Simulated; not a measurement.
## Collinear magnetic orders of EuSi2Rh2

Wanted: the moments of EuSi2Rh2 and the energy of each order that was tried.

Calculated with an electronic-structure code; PBEsol with U = 4.8 eV on Eu f; plane-wave spin-polarised DFT, collinear, default PAW files, self-consistent single point.

### Step 1. The starting structure

The structure is tetragonal, space group I4/mmm (No. 139). Conventional cell: a = 4.097 Å, b = 4.097 Å, c = 10.237 Å, α = 90.00°, β = 90.00°, γ = 90.00°. Nearest to Eu lie 10 Si at 3.19 to 3.79 Å and 8 Rh at 3.28 Å. Si has 4 Rh at 2.39 Å and 5 Si at 2.66 to 3.80 Å and 5 Eu at 3.19 to 3.79 Å nearest. Rh has 4 Si at 2.39 Å and 4 Rh at 2.90 Å and 4 Eu at 3.28 Å nearest. Farther neighbours are not listed.

As a file:

```cif
data_structure
_symmetry_space_group_name_H-M 'I4/mmm'
_symmetry_Int_Tables_number 139
_cell_length_a 4.0975
_cell_length_b 4.0975
_cell_length_c 10.2374
_cell_angle_alpha 90.000
_cell_angle_beta 90.000
_cell_angle_gamma 90.000
_cell_volume 171.88
loop_
_atom_site_label
_atom_site_type_symbol
_atom_site_symmetry_multiplicity
_atom_site_Wyckoff_symbol
_atom_site_fract_x
_atom_site_fract_y
_atom_site_fract_z
_atom_site_occupancy
Eu1 Eu 2 a 0.00000 0.00000 0.00000 1
Si1 Si 4 e 0.50000 0.50000 0.12978 1
Rh1 Rh 4 d 0.00000 0.50000 0.25000 1
```

### Step 2. Start 1: ferro +

A self-consistent run from these starting moments shows which magnetic state they lead to.

All moments start parallel, the simplest order.

Contents of input.yaml:

```yaml
crystal:
  lattice:
    - [-2.0487436857, 2.0487436857, 5.1187180252]
    - [2.0487436857, -2.0487436857, 5.1187180252]
    - [2.0487436857, 2.0487436857, -5.1187180252]
  atoms:
    - { symbol: Eu, position: [0.0, 0.0, 0.0], spin: 7.0 }
    - { symbol: Si, position: [0.62977701, 0.62977701, 0.0] }
    - { symbol: Si, position: [0.37022299, 0.37022299, 0.0] }
    - { symbol: Rh, position: [0.75, 0.25, 0.5] }
    - { symbol: Rh, position: [0.25, 0.75, 0.5] }
magnetization:
  spin_polarized: true
kpoints:
  mp_grid: { grid: [14, 14, 14] }
hamiltonian:
  xc: pbesol
  hubbard:
    sites: [{ species: Eu, l: f, u_eff: 4.8 }]
    projectors: ortho-atomic
scf:
  occupations: { method: fermi_dirac, width: 0.15 }
checkpoint:
  write: ground.run
  compress: false
  write_wavefunctions: false
  write_every: 100000
```

Started as:

```sh
$ dft run input.yaml --threads 4 --pin off --max-ram 8192MiB --backend cpu --events-out ev --progress --plain --runs-dir out
```

Numbers of over 12 decimals in the logs are rounded to 6 here.

The program printed:

```text
basis.fft_grid_basis auto: the FFT boxes are laid along the combinations [[1, 0, 1], [0, 1, 1], [0, 0, 1]] of the cell's own vectors, 4.097, 4.097 and 5.882 Å long. The dense box has 30×30×40 points. Along the cell's own vectors, as sized, it would have 40×40×40, 1.78 times as many. Of the 16 symmetry operations that the crystal satisfies within crystal.symmetry.tolerance (time reversal apart; of a slab, those that k [...]
band count auto-derived: 41 (N_el = 59.0; filled up to band 30; 40 by the electrons, moments and atoms)
Engine: dft, x86_64-unknown-linux-gnu
Pseudopotentials: kind: paw
Pseudopotential: Eu, paw, valence charge 17, recommended cutoff 420 eV (normal), Eu.paw
Pseudopotential: Si, paw, valence charge 4, recommended cutoff 420 eV (normal), Si.paw
Pseudopotential: Rh, paw, valence charge 17, recommended cutoff 420 eV (normal), Rh.paw
Functional definition: PBEsol
  exchange = pbesol_x
  correlation = pbesol_c
Crystal: 5 atoms, lattice volume = 85.940 Å³
Basis set: ecut = 420 eV, 1677 PW (Γ), FFT grids on a1+a3, a2+a3, a3
Bands: 43, of which v1, the nominal top of the filled ones, is band 30 counted from 1 (29 counted from 0)
Symmetry: 16 space group operations
Space group: I4/mmm (ITA 139), of the structure as read, at distance tolerance 4.4e-5 Å
Magnetic group: BNS 139.531 (UNI 1191), of the structure as read, at distance tolerance 4.4e-5 Å
k-points: 244 of 2744
Non-local potential: Eu, projectors of the file, l = 0: 3, l = 1: 2, l = 2: 2, l = 3: 3
Non-local potential: Si, projectors of the file, l = 0: 2, l = 1: 2, l = 2: 2
Non-local potential: Rh, projectors of the file, l = 0: 3, l = 1: 2, l = 2: 2, l = 3: 1
PAW form: soft (Blöchl's): semilocal exchange-correlation on the pseudo side does not see the compensation charge
PAW frozen core: Eu, regenerated for the run's functional, and the local potential with it (the file was generated under x = pbe(κ = 0.804, μ = 0.219515), c = pbe(β = 0.066725))
PAW frozen core: Si, regenerated for the run's functional, and the local potential with it (the file was generated under x = pbe(κ = 0.804, μ = 0.219515), c = pbe(β = 0.066725))
PAW frozen core: Rh, regenerated for the run's functional, and the local potential with it (the file was generated under x = pbe(κ = 0.804, μ = 0.219515), c = pbe(β = 0.066725))
PAW one-centre angular grid: Eu, 590 points (default); XC on 64 Gauss nodes
PAW one-centre angular grid: Si, 110 points (default); XC on 64 Gauss nodes
PAW one-centre angular grid: Rh, 590 points (default); XC on 64 Gauss nodes
Initial density: superposition of atomic densities (chi_scale 0.1, normalization cell, long waves kept (reshape's long-wave potential 0.02 eV rms))
Initial wavefunctions: pseudopotential atomic-orbital guess
Functional: x = pbesol(κ = 0.804, μ = 0.123457), c = pbesol(β = 0.046)
SCF iter   1: F=—  HF=-22592.389959 eV  |F-HF|=—  |Δ(HF+E_count)|=         —  Δρ=8.06e-2 (↑8.06e-2 ↓7.30e-2)  dr2=2.71e1  dr2_m=4.80e-1  M=6.899 μB ∫|m|=7.084 μB  β_m=0.30  ethr=3.10e-3  ⟨swp⟩=6.3  Hψ=85141  notcnv=0  defer=142
preconditioner: auto → Kerker (q_TF=auto, 2.563 Å⁻¹)  [metal: Δε(μ)=0.001 eV  Ē_g=10.223 eV  σ=0.150 eV  W_gap=0.00  n_scr=32 (ndim 8)  ℏωp=25.6 eV  f_vac=0.000  D(μ)=2.28/eV (n_scr^D=14)]
spin=Collinear: Kerker preconditioning applied to the charge; magnetization (m = ρ↑ − ρ↓) channel mixes plain (no charge-response kernel on spin).
SCF iter   2: F=—  HF=-22589.252053 eV  |F-HF|=—  |Δ(HF+E_count)|=    3.14e0  Δρ=4.60e-2 (↑4.60e-2 ↓2.95e-2)  dr2=4.18e0  dr2_m=3.37e-1  M=7.094 μB ∫|m|=7.187 μB  β_m=0.39  ethr=3.10e-3  ⟨swp⟩=3.0  Hψ=45499  notcnv=0  defer=3
SCF iter   3: F=—  HF=-22589.706698 eV  |F-HF|=—  |Δ(HF+E_count)|=   4.55e-1  Δρ=1.35e-2 (↑1.35e-2 ↓1.22e-2)  dr2=1.76e-1  dr2_m=6.16e-2  M=7.035 μB ∫|m|=7.097 μB  β_m=0.43  ethr=3.10e-3  ⟨swp⟩=3.7  Hψ=50804  notcnv=0
SCF iter   4: F=—  HF=-22589.684165 eV  |F-HF|=—  |Δ(HF+E_count)|=   2.25e-2  Δρ=8.62e-3 (↑8.62e-3 ↓7.87e-3)  dr2=1.26e-1  dr2_m=1.61e-2  M=7.043 μB ∫|m|=7.111 μB  β_m=0.52  ethr=2.98e-4  ⟨swp⟩=3.3  Hψ=39483  notcnv=0
SCF iter   5: F=—  HF=-22589.725849 eV  |F-HF|=—  |Δ(HF+E_count)|=   4.17e-2  Δρ=6.03e-3 (↑6.03e-3 ↓2.15e-3)  dr2=5.30e-2  dr2_m=5.26e-3  M=7.074 μB ∫|m|=7.146 μB  β_m=0.62  ethr=2.13e-4  ⟨swp⟩=2.8  Hψ=33978  notcnv=0
SCF iter   6: F=—  HF=-22589.726837 eV  |F-HF|=—  |Δ(HF+E_count)|=   9.87e-4  Δρ=1.71e-3 (↑1.71e-3 ↓8.82e-4)  dr2=6.24e-3  dr2_m=4.89e-4  M=7.078 μB ∫|m|=7.150 μB  β_m=0.81  ethr=8.98e-5  ⟨swp⟩=2.6  Hψ=39876  notcnv=0  defer=1
SCF iter   7: F=—  HF=-22589.729142 eV  |F-HF|=—  |Δ(HF+E_count)|=   2.31e-3  Δρ=2.01e-3 (↑2.01e-3 ↓2.35e-4)  dr2=3.25e-3  dr2_m=7.86e-4  M=7.069 μB ∫|m|=7.140 μB  β_m=0.90  ethr=1.06e-5  ⟨swp⟩=2.4  Hψ=37473  notcnv=0  defer=1
SCF iter   8: F=—  HF=-22589.730132 eV  |F-HF|=—  |Δ(HF+E_count)|=   9.90e-4  Δρ=1.73e-3 (↑1.73e-3 ↓2.14e-4)  dr2=2.51e-3  dr2_m=5.84e-4  M=7.067 μB ∫|m|=7.138 μB  β_m=0.80  ethr=5.50e-6  ⟨swp⟩=1.1  Hψ=23325  notcnv=0
SCF iter   9: F=—  HF=-22589.731251 eV  |F-HF|=—  |Δ(HF+E_count)|=   1.12e-3  Δρ=1.19e-3 (↑1.19e-3 ↓1.11e-4)  dr2=1.22e-3  dr2_m=2.78e-4  M=7.066 μB ∫|m|=7.137 μB  β_m=0.52  ethr=4.25e-6  ⟨swp⟩=2.0  Hψ=26899  notcnv=0
SCF iter  10: F=—  HF=-22589.732540 eV  |F-HF|=—  |Δ(HF+E_count)|=   1.29e-3  Δρ=2.85e-4 (↑2.85e-4 ↓5.41e-5)  dr2=9.69e-5  dr2_m=1.47e-5  M=7.061 μB ∫|m|=7.133 μB  β_m=0.76  ethr=2.07e-6  ⟨swp⟩=2.3  Hψ=36109  notcnv=0
[...]
Initial density: handed on by an earlier stage of this run
[...]
iteration 1: the SCF starts in the orbital order of the open f shells that the search before it chose, by its bands or by converging an SCF in each of two, with that order's moments; no other order was found more than 0.2 meV higher (one found slightly lower counts as degenerate)
preconditioner: auto → Kerker (q_TF=auto, 2.563 Å⁻¹)  [metal: Δε(μ)=0.009 eV  Ē_g=10.610 eV  σ=0.150 eV  W_gap=0.02  n_scr=32 (ndim 8)  ℏωp=25.6 eV  f_vac=0.000  D(μ)=1.94/eV (n_scr^D=10)]
spin=Collinear: Kerker preconditioning applied to the charge; magnetization (m = ρ↑ − ρ↓) channel mixes plain (no charge-response kernel on spin).
SCF iter   2: F=—  HF=-22589.733585 eV  |F-HF|=—  |Δ(HF+E_count)|=         —  Δρ=1.19e-3 (↑1.19e-3 ↓4.01e-4)  dr2=2.86e-3  dr2_m=1.84e-4  M=7.058 μB ∫|m|=7.132 μB  β_m=0.30  ethr=3.95e-7  ⟨swp⟩=2.9  Hψ=39674  notcnv=0
Mixer restart at iter 2: flushing history
SCF iter   3: F=—  HF=-22589.733200 eV  |F-HF|=—  |Δ(HF+E_count)|=   3.85e-4  Δρ=4.05e-4 (↑4.05e-4 ↓1.88e-4)  dr2=6.35e-4  dr2_m=1.26e-5  M=7.056 μB ∫|m|=7.130 μB  β_m=0.36  ethr=3.95e-7  ⟨swp⟩=2.0  Hψ=35762  notcnv=0
SCF iter   4: F=—  HF=-22589.733121 eV  |F-HF|=—  |Δ(HF+E_count)|=   7.93e-5  Δρ=1.24e-4 (↑1.19e-4 ↓1.24e-4)  dr2=1.62e-4  dr2_m=1.51e-7  M=7.056 μB ∫|m|=7.129 μB  β_m=0.68  ethr=3.95e-7  ⟨swp⟩=2.0  Hψ=28469  notcnv=0
SCF iter   5: F=—  HF=-22589.733058 eV  |F-HF|=—  |Δ(HF+E_count)|=   6.31e-5  Δρ=7.78e-5 (↑7.78e-5 ↓3.41e-5)  dr2=7.07e-6  dr2_m=1.06e-6  M=7.055 μB ∫|m|=7.128 μB  β_m=0.84  ethr=2.74e-7  ⟨swp⟩=2.0  Hψ=31025  notcnv=0
SCF iter   6: F=—  HF=-22589.733069 eV  |F-HF|=—  |Δ(HF+E_count)|=   1.09e-5  Δρ=4.28e-5 (↑4.28e-5 ↓2.53e-5)  dr2=3.75e-6  dr2_m=1.84e-7  M=7.055 μB ∫|m|=7.128 μB  β_m=0.82  ethr=1.20e-8  ⟨swp⟩=2.0  Hψ=29610  notcnv=0
SCF iter   7: F=—  HF=-22589.733070 eV  |F-HF|=—  |Δ(HF+E_count)|=   1.32e-6  Δρ=2.72e-5 (↑2.72e-5 ↓9.68e-6)  dr2=1.00e-6  dr2_m=1.26e-7  M=7.054 μB ∫|m|=7.128 μB  β_m=0.69  ethr=6.35e-9  ⟨swp⟩=2.5  Hψ=32355  notcnv=0
SCF iter   8: F=—  HF=-22589.733071 eV  |F-HF|=—  |Δ(HF+E_count)|=   3.31e-7  Δρ=8.75e-6 (↑8.75e-6 ↓4.04e-6)  dr2=1.25e-7  dr2_m=1.25e-8  M=7.054 μB ∫|m|=7.128 μB  β_m=0.85  ethr=1.70e-9  ⟨swp⟩=2.3  Hψ=30878  notcnv=0
SCF iter   9: F=—  HF=-22589.733071 eV  |F-HF|=—  |Δ(HF+E_count)|=   1.64e-7  Δρ=9.67e-7 (↑9.67e-7 ↓9.62e-7)  dr2=5.18e-9  dr2_m=4.09e-11  M=7.054 μB ∫|m|=7.128 μB  β_m=0.92  ethr=2.13e-10  ⟨swp⟩=2.0  Hψ=31931  notcnv=0
SCF iter  10: F=-22589.733071 eV  HF=-22589.733071 eV  |F-HF|=1.29e-8  |Δ(HF+E_count)|=   1.79e-9  Δρ=3.77e-6 (↑3.77e-6 ↓3.68e-7)  dr2=1.30e-8  dr2_m=2.85e-9  M=7.054 μB ∫|m|=7.128 μB  ethr=8.78e-12  ⟨swp⟩=1.8  Hψ=58713  notcnv=0
SCF 1 converged in 10 iterations: F = -22589.733071 eV  dr2 = 1.30e-8
  greatest PAW one-centre occupation: 1.000 electrons in one spin orbital (limit 2), on the Eu atom at site 0 (counted from 0), in its partial waves of l = 0
SCF converged after 21 iterations (11 of them in the search for the orbital order of the open f shells)
Magnetization: 7.0543 μB (33.0272 up, 25.9728 down)
Absolute magnetization: 7.1266 μB (∫|ρ↑−ρ↓|, with the PAW one-centre terms)
Spin contamination: 0.1157 ħ² per cell (⟨S²⟩ above its minimum at these occupations)
Per-site moments (μB) at R_I (Å): [(6.838165, 1.314823), (-0.00356252, 0.985880), (-0.00356252, 0.985880), (-0.00703953, 0.985880), (-0.00703953, 0.985880)]
Free energy (F): -22589.733071 eV
Harris-Foulkes:  -22589.733071 eV  (|F-HF|=1.29e-8)
Internal energy: -22589.576743 eV  (E = F + TS)
E sigma→0 (E₀):  -22589.654907 eV
Entropy (-TS):   -0.156328 eV (-31.266 meV/atom)
Fermi energy:    14.855758 eV
--- Per-component energies (eV) ---
  E_band       = -295.920318
  E_kinetic    = 1590.218464
  E_local      = -6551.808850  (includes V_loc(G=0)·N_el)
  E_nonlocal   = 1239.288826
  E_hartree    = 2537.308674
  E_xc         = -731.648061
  E_vxc        = -858.706571  (∫ρ·V_xc dr)
  E_hubbard    = 0.349110  (on-site DFT+U / exact-exchange correction)
  E_vhub       = -15.815302  (the Hubbard potential's part of the band-sum identity)
  E_paw        = -14333.706342  (= ΣΔE_a)
  E_vpaw       = -773.712883  (= ΣTr[D̂ρ^β])
  E_aug_tail   = 0.001693  (compensation charges beyond the density's cutoff)
  E_ewald      = -6340.782610
  E_core_change = 1.202352  (= ΣΔE_core)
  E_smearing   = -0.156328  (= −TS)
  E_closure    = 0.000000  (closes the sum)
  Σ components = -22589.733071   (vs F -22589.733071, Δ=0.00e0)
Occupation matrices written to <dir>
```

Elapsed: 53 s, on 4 threads of Intel Xeon Platinum 8559C (Emerald Rapids), shared host; peak memory 1.8 GiB.

In the SCF lines HF is the Harris–Foulkes energy and dr2 the Hartree energy of the density residual, in eV; the loop may stop once dr2 is under the threshold and the program's other checks hold. Hψ counts applications of the Hamiltonian.

Site moment by atom:

| atom | site moment (μB) |
| --- | --- |
| Eu1 | 6.84 |
| Si2 | 0.00 |
| Si3 | 0.00 |
| Rh4 | -0.01 |
| Rh5 | -0.01 |

The run ends ferromagnetic, with moments up to 6.84 μB.

### Step 3. Start 2: antiferro q=(0,0,1/2) +−

Wavevectors q are in fractions of the reciprocal vectors of the first cell as typed.

Opposed moments come next; the k mesh has the same density, so that energies compare.

The cell is doubled to 10 atoms to hold this order.

input.yaml, the sections that differ from step 2:

```yaml
crystal:
  lattice:
    - [-2.0487436857, 2.0487436857, 5.1187180252]
    - [2.0487436857, -2.0487436857, 5.1187180252]
    - [4.0974873714, 4.0974873714, -10.2374360504]
  atoms:
    - { symbol: Eu, position: [0.0, 0.0, 0.0], spin: 7.0 }
    - { symbol: Eu, position: [0.0, 0.0, 0.5], spin: -7.0 }
    - { symbol: Si, position: [0.62977701, 0.62977701, 0.0] }
    - { symbol: Si, position: [0.62977701, 0.62977701, 0.5] }
    - { symbol: Si, position: [0.37022299, 0.37022299, 0.0] }
    - { symbol: Si, position: [0.37022299, 0.37022299, 0.5] }
    - { symbol: Rh, position: [0.75, 0.25, 0.25] }
    - { symbol: Rh, position: [0.75, 0.25, 0.75] }
    - { symbol: Rh, position: [0.25, 0.75, 0.25] }
    - { symbol: Rh, position: [0.25, 0.75, 0.75] }
kpoints:
  mp_grid: { grid: [14, 14, 7] }
# magnetization, hamiltonian, scf, checkpoint: as in step 2
```

The program printed:

```text
[...]
Crystal: 10 atoms, lattice volume = 171.880 Å³
Basis set: ecut = 420 eV, 3375 PW (Γ), FFT grids on a1+a2+a3, a2, −a1+a2
Bands: 81, of which v1, the nominal top of the filled ones, is band 59 counted from 1 (58 counted from 0)
Symmetry: 8 space group operations
[...]
k-points: 228 of 1372
[...]
Starting magnetic order: antiferromagnet; a translation exchanges its spin sublattices: spin-degenerate at every k-point
[...]
SCF iter   1: F=—  HF=-45184.744040 eV  |F-HF|=—  |Δ(HF+E_count)|=         —  Δρ=7.68e-2 (↑7.68e-2 ↓7.68e-2)  dr2=5.39e1  dr2_m=9.71e-1  M=-0.000 μB ∫|m|=14.190 μB  β_m=0.30  ethr=3.10e-3  ⟨swp⟩=6.2  Hψ=148156  notcnv=0  defer=107
[...]
SCF iter  10: F=-45179.463656 eV  HF=-45179.463656 eV  |F-HF|=4.70e-8  |Δ(HF+E_count)|=   5.56e-9  Δρ=4.56e-6 (↑4.56e-6 ↓5.04e-7)  dr2=3.77e-8  dr2_m=8.23e-9  M=0.000 μB ∫|m|=14.195 μB  ethr=1.03e-11  ⟨swp⟩=2.0  Hψ=117179  notcnv=0
SCF 1 converged in 10 iterations: F = -45179.463656 eV  dr2 = 3.77e-8
[...]
SCF converged after 21 iterations (11 of them in the search for the orbital order of the open f shells)
Magnetization: 0.0000 μB (59.0000 up, 59.0000 down)
Absolute magnetization: 14.1945 μB (∫|ρ↑−ρ↓|, with the PAW one-centre terms)
[...]
Per-site moments (μB) at R_I (Å): [(6.830494, 1.314823), (-6.830453, 1.314823), (-0.0027139, 0.985880), (0.00271367, 0.985880), (-0.0027139, 0.985880), (0.00271367, 0.985880), (-2.4670603032229113e-7, 0.985880), (-2.4670603049599795e-7, 0.985880), (-2.4670603030282276e-7, 0.985880), (-2.467060303421593e-7, 0.985880)]
Free energy (F): -45179.463656 eV
[...]
Internal energy: -45179.150669 eV  (E = F + TS)
E sigma→0 (E₀):  -45179.307163 eV
Entropy (-TS):   -0.312987 eV (-31.299 meV/atom)
Fermi energy:    14.851567 eV
[...]
Occupation matrices written to <dir>
```

Wall time 3.5 min (4 threads); peak memory 4.9 GiB; 13 min of CPU time.

Site moment by atom:

```
atom  site moment (μB)
 Eu1              6.83
 Eu2             -6.83
 Si3              0.00
 Si4              0.00
 Si5              0.00
 Si6              0.00
 Rh7              0.00
 Rh8              0.00
 Rh9              0.00
Rh10              0.00
```

The run ends antiferromagnetic, with moments up to 6.83 μB, 0.249 meV an atom above the first run in free energy.

(Part 1 of 2 ends here.)

[Logs and program files are shortened in this print: banners, set-up blocks, solver, clock and traceback lines can be left out without a mark of their own.]

[Logs are printed without paths, hosts, clocks, repeated set-up lines and the standing remarks that a program may print on its own settings, such as how far it seeks lower states.]

[Hosts, paths, dates, database ids (printed as entryN), source tags and the programs' standing remarks are cut or masked in the printed files.]

[Where a cell is said to come from a database of computed structures, the database is the Materials Project.]
